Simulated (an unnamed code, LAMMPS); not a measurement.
# Settings and their price: amorphous 63SiO2-37Rb2O (mol %) (105 atoms)

Density of this cell: 3.62 g/cm³. The cell holds 105 atoms: 22 Si, 26 Rb and 57 O. Cell: a = 11.982 Å, b = 11.982 Å, c = 11.982 Å, α = 90.0°, β = 90.0°, γ = 90.0°. 105 atoms (22 Si, 26 K, 57 O) placed at random at 2.46 g/cm³, melted at 5000 K for 10 ps at fixed volume with the Morse and Coulomb pair potential with partial charges (Pedone, Malavasi, Menziani, Cormack and Segre, J. Phys. Chem. B 110, 11780 (2006)). Quenched from 5000 K to 300 K at 100 K/ps and fixed volume, held 10 ps at zero pressure, then minimised at fixed cell. Then K was replaced by Rb and the cell scaled by 1.013 (the potential has no terms for the new elements, so the cell is a start for a DFT relaxation).

Geometry: as built.

Reference run: Kohn-Sham DFT, PBE, PAW (set soft_2), plane waves (unnamed code), cutoff 420 eV, Γ point, fermi-dirac smearing of 0.025 eV.

```
r.m.s. force component                           : 0.6266 eV/Å
pressure                                         : 5.71 GPa
gap (highest filled to lowest empty level) : 2.68 eV
SCF cycles                                       : 10
time                                             : 22 s on 4 threads of Intel Xeon Platinum 8488C (Sapphire Rapids), shared host
```

Variants, in no order:
A. cutoff 300 eV
B. functional revPBE
C. support functions medium
D. functional r2SCAN (500 eV)

Q: Order the variants from the smallest to the largest r.m.s. change of the forces.

C, A, B, D.

```tsv
variant	Δ force, r.m.s. (meV/Å)	share of r.m.s. force (%)
C. support functions medium	0.476	0.0759
A. cutoff 300 eV	13.3	2.13
B. functional revPBE	42.1	6.71
D. functional r2SCAN (500 eV)	159	25.4
```

[Logs are printed without paths, hosts, clocks, repeated set-up lines and the standing remarks that a program may print on its own settings, such as how far it seeks lower states.]

[Hosts, paths, dates, database ids (printed as entryN), source tags and the programs' standing remarks are cut or masked in the printed files.]
